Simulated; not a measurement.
# InGa2N3 (Cmc2_1): G0W0 against the exchange fraction of its start

Aim: G0W0 for InGa2N3 (Cmc2_1) as the exact-exchange fraction of the start is raised.

Program: an electronic-structure code. Level of theory: G0W0 on a series of starts, plane waves, PAW. Results are calculated unless marked as measured.

This is a report of a sequence of runs, with most program output left out.

**1. Set-up**

The structure is orthorhombic, space group Cmc2_1 (No. 36). Conventional cell: a = 10.009 Å, b = 5.773 Å, c = 5.390 Å, α = 90.00°, β = 90.00°, γ = 90.00°. In has 4 N at 2.18 to 2.19 Å nearest. Nearest to Ga lie 4 N at 1.97 to 1.98 Å. Nearest to N lie 3 Ga at 1.97 to 1.98 Å and 1 In at 2.18 Å. Nearest to N lie 2 Ga at 1.97 Å and 2 In at 2.18 to 2.19 Å. Farther neighbours and most contacts between anions are not listed.

As a file:

```cif
data_structure
_symmetry_space_group_name_H-M 'P 1'
_symmetry_Int_Tables_number 1
_cell_length_a 5.7771
_cell_length_b 5.7771
_cell_length_c 5.3903
_cell_angle_alpha 90.000
_cell_angle_beta 90.000
_cell_angle_gamma 59.953
_cell_volume 155.73
loop_
_atom_site_label
_atom_site_type_symbol
_atom_site_fract_x
_atom_site_fract_y
_atom_site_fract_z
_atom_site_occupancy
In1 In 0.32527 0.67473 0.98970 1
In2 In 0.67473 0.32527 0.48970 1
Ga3 Ga 0.00709 0.33385 0.99257 1
Ga4 Ga 0.66615 0.99291 0.99257 1
Ga5 Ga 0.99291 0.66615 0.49257 1
Ga6 Ga 0.33385 0.00709 0.49257 1
N7 N 0.02683 0.33368 0.35888 1
N8 N 0.66632 0.97318 0.35888 1
N9 N 0.97318 0.66632 0.85888 1
N10 N 0.33368 0.02683 0.85888 1
N11 N 0.30745 0.69256 0.39539 1
N12 N 0.69256 0.30745 0.89539 1
```

The cell and positions are those that the Materials Project relaxed with its own functionals (PBE, PBE+U or r2SCAN), kept fixed.

**2. Start PBE**

G0W0 replaces the xc potential by the self-energy, built once from these orbitals. Only a window of levels is corrected, while the sums run over the empty bands that the input names. This step takes PAW set soft_1 files.

This step: G0W0 on PBE, plane waves, PAW; PAW set soft_1.

The input, input.yaml:

```yaml
crystal:
  lattice:
    - [5.0043409607, -2.8865205108, 0.0]
    - [5.0043409607, 2.8865205108, 0.0]
    - [0.0, 0.0, 5.390303]
  atoms:
    - { symbol: In, position: [0.325265, 0.674735, 0.989696] }
    - { symbol: In, position: [0.674735, 0.325265, 0.489696] }
    - { symbol: Ga, position: [0.007088, 0.333852, 0.992575] }
    - { symbol: Ga, position: [0.666148, 0.992912, 0.992575] }
    - { symbol: Ga, position: [0.992912, 0.666148, 0.492575] }
    - { symbol: Ga, position: [0.333852, 0.007088, 0.492575] }
    - { symbol: "N", position: [0.026825, 0.333679, 0.358883] }
    - { symbol: "N", position: [0.666321, 0.973175, 0.358883] }
    - { symbol: "N", position: [0.973175, 0.666321, 0.858883] }
    - { symbol: "N", position: [0.333679, 0.026825, 0.858883] }
    - { symbol: "N", position: [0.307445, 0.692555, 0.395389] }
    - { symbol: "N", position: [0.692555, 0.307445, 0.895389] }
kpoints:
  mp_grid: { grid: [3, 3, 2] }
hamiltonian:
  xc: pbe
  pseudopotentials: { kind: paw, paw: { folder: soft_1 } }
scf:
  occupations: { method: fixed }
gw:
  n_empty_bands: 649
  ecut_chi: 150.0
  qp_bands: [v4, c4]
  qp_kpoints: band_edges
  screening: { model: contour_deformation }
```

Command:

```bash
> dft run input.yaml --threads 2 --pin off --max-ram 92160MiB --backend cuda --events-out ev --progress --plain --runs-dir out --devices 1 --max-vram 13GiB
```

Wall time 37 s (1 × NVIDIA H100 80GB HBM3 (shared by 6 runs) with 2 threads of AMD EPYC 7R13 (Zen 3), shared host); peak memory 2 GiB; 46 s of CPU time.

Numbers from this step:

- bands summed: 703
- RPA ε∞ on this mesh (eigenvalues): 16.78, 16.82, 16.93
- plane waves in the screening matrix: 647
- q-points in the mesh: 18
- G0W0 gap on the mesh: 1.530 eV
- k of the valence top: 0, 0, 0
- k of the conduction bottom: 0, 0, 0
- starting gap on the mesh: 0.8923 eV
- Z at the valence top: 0.7095
- Z at the conduction bottom: 0.7428
- least direct G0W0 gap on the computed points: 1.530 eV

The gap on the mesh goes from 0.89 eV to 1.53 eV, a correction of +0.64 eV. Between the two edge states, bare exchange in place of the xc potential would open the gap by 7.19 eV, and correlation takes back 6.55 eV.

**3. Start PBE with 5 % screened exact exchange**

The share of exact exchange in the start is moved, to follow start and result together. These starts are built on PBE, whatever the semilocal base run was.

This step: G0W0 on PBE with a share 0.05 of screened exact exchange (omega 0.2078 1/A), plane waves, PAW; PAW set soft_1.

input.yaml, as its differences from that of step 2:

```diff
@@ -21,3 +21,6 @@
 hamiltonian:
-  xc: pbe
+  xc:
+    exchange: pbe
+    correlation: pbe
+    exx: { coeff: 0.05, omega: 0.2078 }
   pseudopotentials: { kind: paw, paw: { folder: soft_1 } }
```

Elapsed: 2 min, on 1 × NVIDIA H100 80GB HBM3 (shared by 6 runs) with 2 threads; peak memory 2.2 GiB.

Numbers from this step:

```
bands summed                                 : 703
RPA ε∞ on this mesh (eigenvalues)            : 11.80, 11.86, 11.93
plane waves in the screening matrix          : 647
q-points in the mesh                         : 18
G0W0 gap on the mesh                         : 1.685 eV
k of the valence top                         : 0, 0, 0
k of the conduction bottom                   : 0, 0, 0
starting gap on the mesh                     : 1.100 eV
Z at the valence top                         : 0.7242
Z at the conduction bottom                   : 0.7579
least direct G0W0 gap on the computed points : 1.685 eV
```

Against the run with 3×3×2 mesh, 649 empty bands, screening to 150 eV, PAW set soft_1 files on PBE, the gap moves by +0.15 eV, while the start moved by +0.21 eV.

**4. Start PBE with 20 % screened exact exchange**

This step: G0W0 on PBE with a share 0.2 of screened exact exchange (omega 0.2078 1/A), plane waves, PAW; PAW set soft_1.

input.yaml, as its differences from that of step 3:

```diff
@@ -24,3 +24,3 @@
     correlation: pbe
-    exx: { coeff: 0.05, omega: 0.2078 }
+    exx: { coeff: 0.2, omega: 0.2078 }
   pseudopotentials: { kind: paw, paw: { folder: soft_1 } }
```

It took 3.2 min on 1 × NVIDIA H100 80GB HBM3 (shared by 6 runs) with 2 threads; peak memory 2.3 GiB.

This step gave:

- bands summed: 703
- RPA ε∞ on this mesh (eigenvalues): 6.598, 6.612, 6.761
- plane waves in the screening matrix: 647
- G0W0 gap on the mesh: 2.115 eV
- k of the valence top: 0, 0, 0
- k of the conduction bottom: 0, 0, 0
- starting gap on the mesh: 1.764 eV
- least direct G0W0 gap on the computed points: 2.115 eV

Against the run with 3×3×2 mesh, 649 empty bands, screening to 150 eV, PAW set soft_1 files on PBE with 5 % screened exact exchange, the gap moves by +0.43 eV, while the start moved by +0.66 eV.

**5. Start PBE with 35 % screened exact exchange**

This step: G0W0 on PBE with a share 0.35 of screened exact exchange (omega 0.2078 1/A), plane waves, PAW; PAW set soft_1.

input.yaml, as its differences from that of step 4:

```diff
@@ -24,3 +24,3 @@
     correlation: pbe
-    exx: { coeff: 0.2, omega: 0.2078 }
+    exx: { coeff: 0.35, omega: 0.2078 }
   pseudopotentials: { kind: paw, paw: { folder: soft_1 } }
```

Elapsed: 2.2 min, on 1 × NVIDIA H100 80GB HBM3 (shared by 6 runs) with 2 threads; peak memory 2.3 GiB; 2.5 min of CPU time.

This step gave:

* bands summed: 703
* RPA ε∞ on this mesh (eigenvalues): 4.991, 4.995, 5.118
* plane waves in the screening matrix: 647
* G0W0 gap on the mesh: 2.486 eV
* k of the valence top: 0, 0, 0
* k of the conduction bottom: 0, 0, 0
* starting gap on the mesh: 2.483 eV
* least direct G0W0 gap on the computed points: 2.486 eV

Against the run with 3×3×2 mesh, 649 empty bands, screening to 150 eV, PAW set soft_1 files on PBE with 20 % screened exact exchange, the gap moves by +0.37 eV, while the start moved by +0.72 eV.

**6. Start PBE with 40 % screened exact exchange**

This step: G0W0 on PBE with a share 0.4 of screened exact exchange (omega 0.2078 1/A), plane waves, PAW; PAW set soft_1.

input.yaml, as its differences from that of step 5:

```diff
@@ -24,3 +24,3 @@
     correlation: pbe
-    exx: { coeff: 0.35, omega: 0.2078 }
+    exx: { coeff: 0.4, omega: 0.2078 }
   pseudopotentials: { kind: paw, paw: { folder: soft_1 } }
```

Wall time 1.8 min (1 × NVIDIA H100 80GB HBM3 (shared by 6 runs) with 2 threads); peak memory 2.3 GiB; 2.1 min of CPU time.

Numbers from this step:

- bands summed: 703
- RPA ε∞ on this mesh (eigenvalues): 4.676, 4.678, 4.793
- plane waves in the screening matrix: 647
- G0W0 gap on the mesh: 2.601 eV
- k of the valence top: 0, 0, 0
- k of the conduction bottom: 0, 0, 0
- starting gap on the mesh: 2.733 eV
- least direct G0W0 gap on the computed points: 2.601 eV

Against the run with 3×3×2 mesh, 649 empty bands, screening to 150 eV, PAW set soft_1 files on PBE with 35 % screened exact exchange, the gap moves by +0.11 eV, while the start moved by +0.25 eV.

**7. Start PBE with 60 % screened exact exchange**

This step: G0W0 on PBE with a share 0.6 of screened exact exchange (omega 0.2078 1/A), plane waves, PAW; PAW set soft_1.

input.yaml, as its differences from that of step 6:

```diff
@@ -24,3 +24,3 @@
     correlation: pbe
-    exx: { coeff: 0.4, omega: 0.2078 }
+    exx: { coeff: 0.6, omega: 0.2078 }
   pseudopotentials: { kind: paw, paw: { folder: soft_1 } }
```

It took 2.6 min on 1 × NVIDIA H100 80GB HBM3 (shared by 6 runs) with 2 threads; peak memory 2.3 GiB; 3 min of CPU time.

Numbers from this step:

* bands summed: 703
* RPA ε∞ on this mesh (eigenvalues): 3.847, 3.848, 3.934
* plane waves in the screening matrix: 647
* G0W0 gap on the mesh: 3.033 eV
* k of the valence top: 0, 0, 0
* k of the conduction bottom: 0, 0, 0
* starting gap on the mesh: 3.778 eV
* least direct G0W0 gap on the computed points: 3.033 eV

Against the run with 3×3×2 mesh, 649 empty bands, screening to 150 eV, PAW set soft_1 files on PBE with 40 % screened exact exchange, the gap moves by +0.43 eV, while the start moved by +1.05 eV.

**8. The series**

All with 3×3×2 mesh, 649 empty bands, screening to 150 eV, PAW set soft_1 files. The hybrids mix exact exchange into PBE, at short range alone; the row at zero is PBE. Times are wall times on 1 × NVIDIA H100 80GB HBM3 (shared by 6 runs) with 2 threads of AMD EPYC 7R13 (Zen 3), shared host, good to a factor of about two.

| exact-exchange fraction | starting gap (eV) | G0W0 gap (eV) | shift (eV) | mean RPA ε∞ | time |
| --- | --- | --- | --- | --- | --- |
| 0 | 0.89 | 1.53 | +0.64 | 16.84 | 37 s |
| 0.05 | 1.10 | 1.68 | +0.58 | 11.86 | 2 min |
| 0.2 | 1.76 | 2.12 | +0.35 | 6.66 | 3.2 min |
| 0.35 | 2.48 | 2.49 | +0.004 | 5.03 | 2.2 min |
| 0.4 | 2.73 | 2.60 | −0.13 | 4.72 | 1.8 min |
| 0.6 | 3.78 | 3.03 | −0.74 | 3.88 | 2.6 min |

How the two edges are built up, in eV (the quasiparticle level is the starting level plus Σx plus Σc less Vxc):

```
                                  run               edge  start      Σx     Σc     Vxc     Z     QP
                                  PBE        valence top   9.38  -23.10   2.98  -19.73  0.71   8.99
                                  PBE  conduction bottom  10.27  -11.52  -3.57  -15.34  0.74  10.52
PBE with 60 % screened exact exchange        valence top   7.41  -22.77   2.36  -21.16  0.82   8.17
PBE with 60 % screened exact exchange  conduction bottom  11.19  -10.01  -3.47  -13.50  0.85  11.20
```

For a hybrid start, Vxc holds its share of exact exchange.

**9. Outcome**

| Item | Value |
| --- | --- |
| PBE | start 0.89 eV, G0W0 1.53 eV |
| PBE with 5 % screened exact exchange | start 1.10 eV, G0W0 1.68 eV |
| PBE with 20 % screened exact exchange | start 1.76 eV, G0W0 2.12 eV |
| PBE with 35 % screened exact exchange | start 2.48 eV, G0W0 2.49 eV |
| PBE with 40 % screened exact exchange | start 2.73 eV, G0W0 2.60 eV |
| PBE with 60 % screened exact exchange | start 3.78 eV, G0W0 3.03 eV |
| known limits | not at the basis limit; no spin-orbit coupling; coarse k mesh |

**Reading.** From 0 to 0.6 the starting gap changes by +2.89 eV and the G0W0 gap by +1.50 eV, while the mean ε∞ goes from 16.84 to 3.88. The correction changes sign near 0.35, where start and G0W0 agree at about 2.49 eV. Bands and cutoff are finite, so the gap is not at the basis limit. The miss can reach some tenths of an eV and take either sign; the mesh is an error of its own. The 3×3×2 mesh is coarse for this cell (its supercell is 11 Å along the shortest edge). The RPA ε∞ on it, from the PBE start, is 16.78, 16.82 and 16.93; such meshes misread the long-range screening, most where the gap is narrow. The many-body steps are scalar-relativistic: spin-orbit coupling is not in them.

[Paths, hosts, dates, memory and timing lines, banners, echoed tables and standing remarks are left out of the program output.]

[Logs are printed without paths, hosts, clocks, repeated set-up lines and the standing remarks that a program may print on its own settings, such as how far it seeks lower states.]

[Runs of the session that timed out or met a known fault of the program may be left out.]

[Cells called generated may have been cut or substituted from an entry of the Crystallography Open Database or the Materials Project.]

[Hosts, paths, dates, database ids (printed as entryN), source tags and the programs' standing remarks are cut or masked in the printed files.]
